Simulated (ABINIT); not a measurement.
**A GW run on ZnWO4 (P2/c) in ABINIT, with inputs changed**

A base run on ZnWO4 (P2/c), then changed inputs.

Calculated with ABINIT 10.8.3; LDA and many-body steps on it, plane waves.

Report form: the programs' logs are mostly left out.

**1. The starting structure**

It takes space group P2/c (No. 13, monoclinic). Conventional cell: a = 4.699 Å, b = 5.729 Å, c = 4.937 Å, α = 90.00°, β = 90.61°, γ = 90.00°. Nearest to Zn lie 6 O at 2.03 to 2.23 Å. Nearest to W lie 6 O at 1.80 to 2.14 Å. Nearest to O lie 2 W at 1.92 to 2.14 Å and 1 Zn at 2.03 Å. Nearest to O lie 1 W at 1.80 Å and 2 Zn at 2.09 to 2.23 Å. Farther neighbours and most contacts between anions are not listed.

The cell and positions come from the Crystallography Open Database and are kept as given unless a step says otherwise. Spin-orbit coupling is left out unless a step names it.

**2. Screening, 2×2×2 mesh, 102 bands, screening to 87.1 eV**

This step: ABINIT 10.8.3; RPA screening on LDA, plane waves, norm-conserving pseudopotentials.

The RPA dielectric matrix is built and inverted for each q.

run.abi reads:

```
acell 3*1.0 Angstrom
rprim 
  4.698600000000 0.000000000000 0.000000000000
  0.000000000000 5.729300000000 0.000000000000
  -0.052988409000 0.000000000000 4.936415614400
ntypat 3
znucl 30 74 8
natom 12
typat 1 1 2 2 3 3 3 3 3 3 3 3
xred 
  0.500000000000 0.684000000000 0.250000000000
  0.500000000000 0.316000000000 0.750000000000
  0.000000000000 0.182580000000 0.250000000000
  0.000000000000 0.817420000000 0.750000000000
  0.216900000000 0.105100000000 0.936300000000
  0.783100000000 0.105100000000 0.563700000000
  0.783100000000 0.894900000000 0.063700000000
  0.216900000000 0.894900000000 0.436300000000
  0.256500000000 0.377700000000 0.399600000000
  0.743500000000 0.377700000000 0.100400000000
  0.743500000000 0.622300000000 0.600400000000
  0.256500000000 0.622300000000 0.899600000000
pp_dirpath "pseudos"
pseudos "Zn.upf, W.upf, O.upf"
ecut 36
ngkpt 2 2 2
nshiftk 1
shiftk 0 0 0
kptopt 1
chksymbreak 0
istwfk *1
occopt 1
irdwfk 1
optdriver 3
nband 102
ecuteps 3.2
inclvkb 2
awtr 1
symchi 1
indata_prefix "in"
outdata_prefix "out"
tmpdata_prefix "tmp"
```

The run is started by

```
$ OMP_NUM_THREADS=1 mpirun -n 4 abinit run.abi > log
```

Run time: 4.7 min. Hardware: 4 MPI ranks of AMD EPYC 7571, shared host; peak memory 3 GiB; 19 min of CPU time.

This step gave:

```
ε∞ with local fields, on this mesh, along the program's q direction : 5.485
the same without local fields                                       : 6.202
plasma frequency                                                    : 34.69 eV
plane waves in the screening matrix                                 : 257
```

Local fields lower ε∞ by 12 %. On a Γ-centred mesh this coarse the value itself is usually too large, while a short band sum pulls it down.

**3. Base**

The self-energy is evaluated for the states that the input lists, and the levels follow from it, in one-shot runs by the linearised quasiparticle equation.

This step: G0W0 on LDA, plane waves, norm-conserving pseudopotentials.

Changes to run.abi since step 2:

```diff
@@ -33,8 +33,17 @@
 irdwfk 1
-optdriver 3
+optdriver 4
 nband 102
+gwcalctyp 0
+ecutsigx 36
+symsigma 1
+nkptgw 2
+kptgw 
+  0.0000000000 0.5000000000 0.0000000000
+  0.0000000000 0.0000000000 0.0000000000
+bdgw 
+  57 60
+  57 60
 ecuteps 3.2
-inclvkb 2
-awtr 1
-symchi 1
+irdscr 1
+ppmodel 1
 indata_prefix "in"
```

It took 31 s on 4 MPI ranks; peak memory 1.8 GiB.

This step gave:

* G0W0 gap on the points computed: 5.126 eV
* starting gap on the mesh: 2.885 eV
* k of the valence top: 0, 0.5, 0
* k of the conduction bottom: 0, 0.5, 0
* Z at the valence top: 0.778
* Z at the conduction bottom: 0.822
* least direct G0W0 gap on the computed points: 5.126 eV

The gap on the mesh goes from 2.88 eV to 5.13 eV, a correction of +2.24 eV.

**4. Smaller part of the screening matrix**

Changes to run.abi since step 3:

```diff
@@ -45,3 +45,3 @@
   57 60
-ecuteps 3.2
+ecuteps 1.6
 irdscr 1
```

Run time: 21 s. Hardware: 4 MPI ranks; peak memory 1.7 GiB; 82 s of CPU time.

This step gave:

```
G0W0 gap on the points computed              : 5.566 eV
starting gap on the mesh                     : 2.885 eV
k of the valence top                         : 0, 0.5, 0
k of the conduction bottom                   : 0, 0.5, 0
Z at the valence top                         : 0.805
Z at the conduction bottom                   : 0.83
least direct G0W0 gap on the computed points : 5.566 eV
```

**5. Fewer bands in the self-energy**

Changes to run.abi since step 4:

```diff
@@ -34,3 +34,3 @@
 optdriver 4
-nband 102
+nband 78
 gwcalctyp 0
@@ -45,3 +45,3 @@
   57 60
-ecuteps 1.6
+ecuteps 3.2
 irdscr 1
```

Run time: 27 s. Hardware: 4 MPI ranks; peak memory 1.8 GiB; 1.8 min of CPU time.

This step gave:

```yaml
g0w0_gap_on_the_points_computed: 5.225 eV
starting_gap_on_the_mesh: 2.885 eV
k_of_the_valence_top: 0, 0.5, 0
k_of_the_conduction_bottom: 0, 0.5, 0
z_at_the_valence_top: 0.782
z_at_the_conduction_bottom: 0.828
least_direct_g0w0_gap_on_the_computed_points: 5.225 eV
```

**6. No symmetry in the self-energy**

Changes to run.abi since step 5:

```diff
@@ -34,6 +34,6 @@
 optdriver 4
-nband 78
+nband 102
 gwcalctyp 0
 ecutsigx 36
-symsigma 1
+symsigma 0
 nkptgw 2
```

Wall time 29 s (4 MPI ranks); peak memory 1.8 GiB; 1.9 min of CPU time.

This step gave:

```yaml
g0w0_gap_on_the_points_computed: 5.126 eV
starting_gap_on_the_mesh: 2.885 eV
k_of_the_valence_top: 0, 0.5, 0
k_of_the_conduction_bottom: 0, 0.5, 0
least_direct_g0w0_gap_on_the_computed_points: 5.126 eV
```

Against G0W0 in ABINIT (2×2×2 mesh, 102 bands, screening to 87.1 eV, Godby-Needs plasmon pole), the gap moves by +0.000 eV.

**7. Scissors in G**

Changes to run.abi since step 6:

```diff
@@ -37,3 +37,3 @@
 ecutsigx 36
-symsigma 0
+symsigma 1
 nkptgw 2
@@ -48,2 +48,3 @@
 ppmodel 1
+mbpt_sciss 0.5 eV
 indata_prefix "in"
```

It took 32 s on 4 MPI ranks; peak memory 1.8 GiB; 2.1 min of CPU time.

Numbers from this step:

| Quantity | Value |
| --- | --- |
| G0W0 gap on the points computed | 5.186 eV |
| starting gap on the mesh | 2.885 eV |
| k of the valence top | 0, 0.5, 0 |
| k of the conduction bottom | 0, 0.5, 0 |
| Z at the valence top | 0.778 |
| Z at the conduction bottom | 0.823 |
| least direct G0W0 gap on the computed points | 5.186 eV |

**8. Broadening of the poles**

Changes to run.abi since step 7:

```diff
@@ -48,3 +48,3 @@
 ppmodel 1
-mbpt_sciss 0.5 eV
+zcut 0.01 eV
 indata_prefix "in"
```

Run time: 30 s. Hardware: 4 MPI ranks; peak memory 1.8 GiB; 2 min of CPU time.

This step gave:

```yaml
g0w0_gap_on_the_points_computed: 5.126 eV
starting_gap_on_the_mesh: 2.885 eV
k_of_the_valence_top: 0, 0.5, 0
k_of_the_conduction_bottom: 0, 0.5, 0
least_direct_g0w0_gap_on_the_computed_points: 5.126 eV
```

Against G0W0 in ABINIT (2×2×2 mesh, 102 bands, screening to 87.1 eV, Godby-Needs plasmon pole), the gap moves by +0.000 eV.

**9. A keyword of another program**

Changes to run.abi since step 8:

```diff
@@ -48,3 +48,3 @@
 ppmodel 1
-zcut 0.01 eV
+nomega 100
 indata_prefix "in"
```

The job ended after 1.7 s (4 MPI ranks; peak memory 0.05 GiB).

The run stopped with an error after 1.7 s.

The program's words: Found token: `NOMEGA` in the input file. This name is not one of the registered input variable names (see Action: check your input file. Perhaps you mistyped the input variable, or specified "img", although this was not permitted for this input variable.

The fault put into this input: a keyword of another program.

**10. Screening cutoff above the file's**

Changes to run.abi since step 9:

```diff
@@ -45,6 +45,5 @@
   57 60
-ecuteps 3.2
+ecuteps 12.8
 irdscr 1
 ppmodel 1
-nomega 100
 indata_prefix "in"
```

It took 35 s on 4 MPI ranks; peak memory 1.8 GiB; 2.3 min of CPU time.

The run ended normally, though the input holds a fault or crude settings.

The fault put into this input: screening cutoff above the file's. It printed a gap of 5.13 eV, the value of the sound run: the program fell back on what its files hold, so an unchanged gap is no proof of convergence.

**11. The runs together**

Times are wall times on 4 MPI ranks of AMD EPYC 7571, shared host. The host was busy with other work, so they are no guide to cost. A run's time includes the screening step that it read.

```
                                 run   mesh  bands  screening cutoff (eV)  DFT gap (eV)  gap on the mesh (eV)  direct (eV)  ε∞ used     time
                                base  2×2×2    102                   87.1         2.885                 5.126        5.126     5.49  5.2 min
smaller part of the screening matrix  2×2×2    102                   43.5         2.885                 5.566        5.566     5.49    5 min
      fewer bands in the self-energy  2×2×2     78                   87.1         2.885                 5.225        5.225     5.49  5.1 min
      no symmetry in the self-energy  2×2×2    102                   87.1         2.885                 5.126        5.126     5.49  5.1 min
                       scissors in G  2×2×2    102                   87.1         2.885                 5.186        5.186     5.49  5.2 min
             broadening of the poles  2×2×2    102                   87.1         2.885                 5.126        5.126     5.49  5.2 min
```

**12. What came out**

| Property | Result |
| --- | --- |
| base | 5.126 eV |
| smaller part of the screening matrix | 5.566 eV |
| fewer bands in the self-energy | 5.225 eV |
| no symmetry in the self-energy | 5.126 eV |
| scissors in G | 5.186 eV |
| broadening of the poles | 5.126 eV |
| known limits | not at the basis limit; d shell near the gap, gap tends to lie low; no spin-orbit coupling; coarse k mesh |

In words: Smaller part of the screening matrix: +0.440 eV against base (keys changed: ecuteps). Fewer bands in the self-energy: +0.099 eV against base (keys changed: nband). No symmetry in the self-energy: no change against base (keys changed: symsigma). Scissors in G: +0.060 eV against base (keys changed: mbpt_sciss). Broadening of the poles: no change against base (keys changed: zcut). Bands and cutoff are finite, so the gap is not at the basis limit. The miss can reach some tenths of an eV and take either sign; the mesh is an error of its own. In the G0W0 runs levels were corrected at 2 k points alone, so a gap called «on the mesh» is the least over those, and an edge elsewhere would be missed. The 2×2×2 mesh is coarse for this cell, which bears on the long-range parts of exchange and screening. A d shell, filled or nearly so, lies near the gap. One-shot GW converges very slowly in bands there, not always from below, and on a semilocal start the gap tends to come out low; starts rich in exact exchange can overshoot instead. The many-body steps are scalar-relativistic: spin-orbit coupling is not in them.

[Paths, hosts, dates, memory and timing lines, banners, echoed tables and standing remarks are left out of the program output.]

[Logs are printed without paths, hosts, clocks, repeated set-up lines and the standing remarks that a program may print on its own settings, such as how far it seeks lower states.]

[Runs of the session that timed out or met a known fault of the program may be left out.]

[Hosts, paths, dates, database ids (printed as entryN), source tags and the programs' standing remarks are cut or masked in the printed files.]

[G0W0 gaps are taken among the corrected bands and points alone; a level outside them can change the order at an edge.]

[Where the unnamed code stands beside ABINIT at settings called matched, ABINIT's density can come from a denser mesh and the files from another edition; pairs whose starting gaps differed by over 0.03 eV were left out, so agreement reads better than it is.]
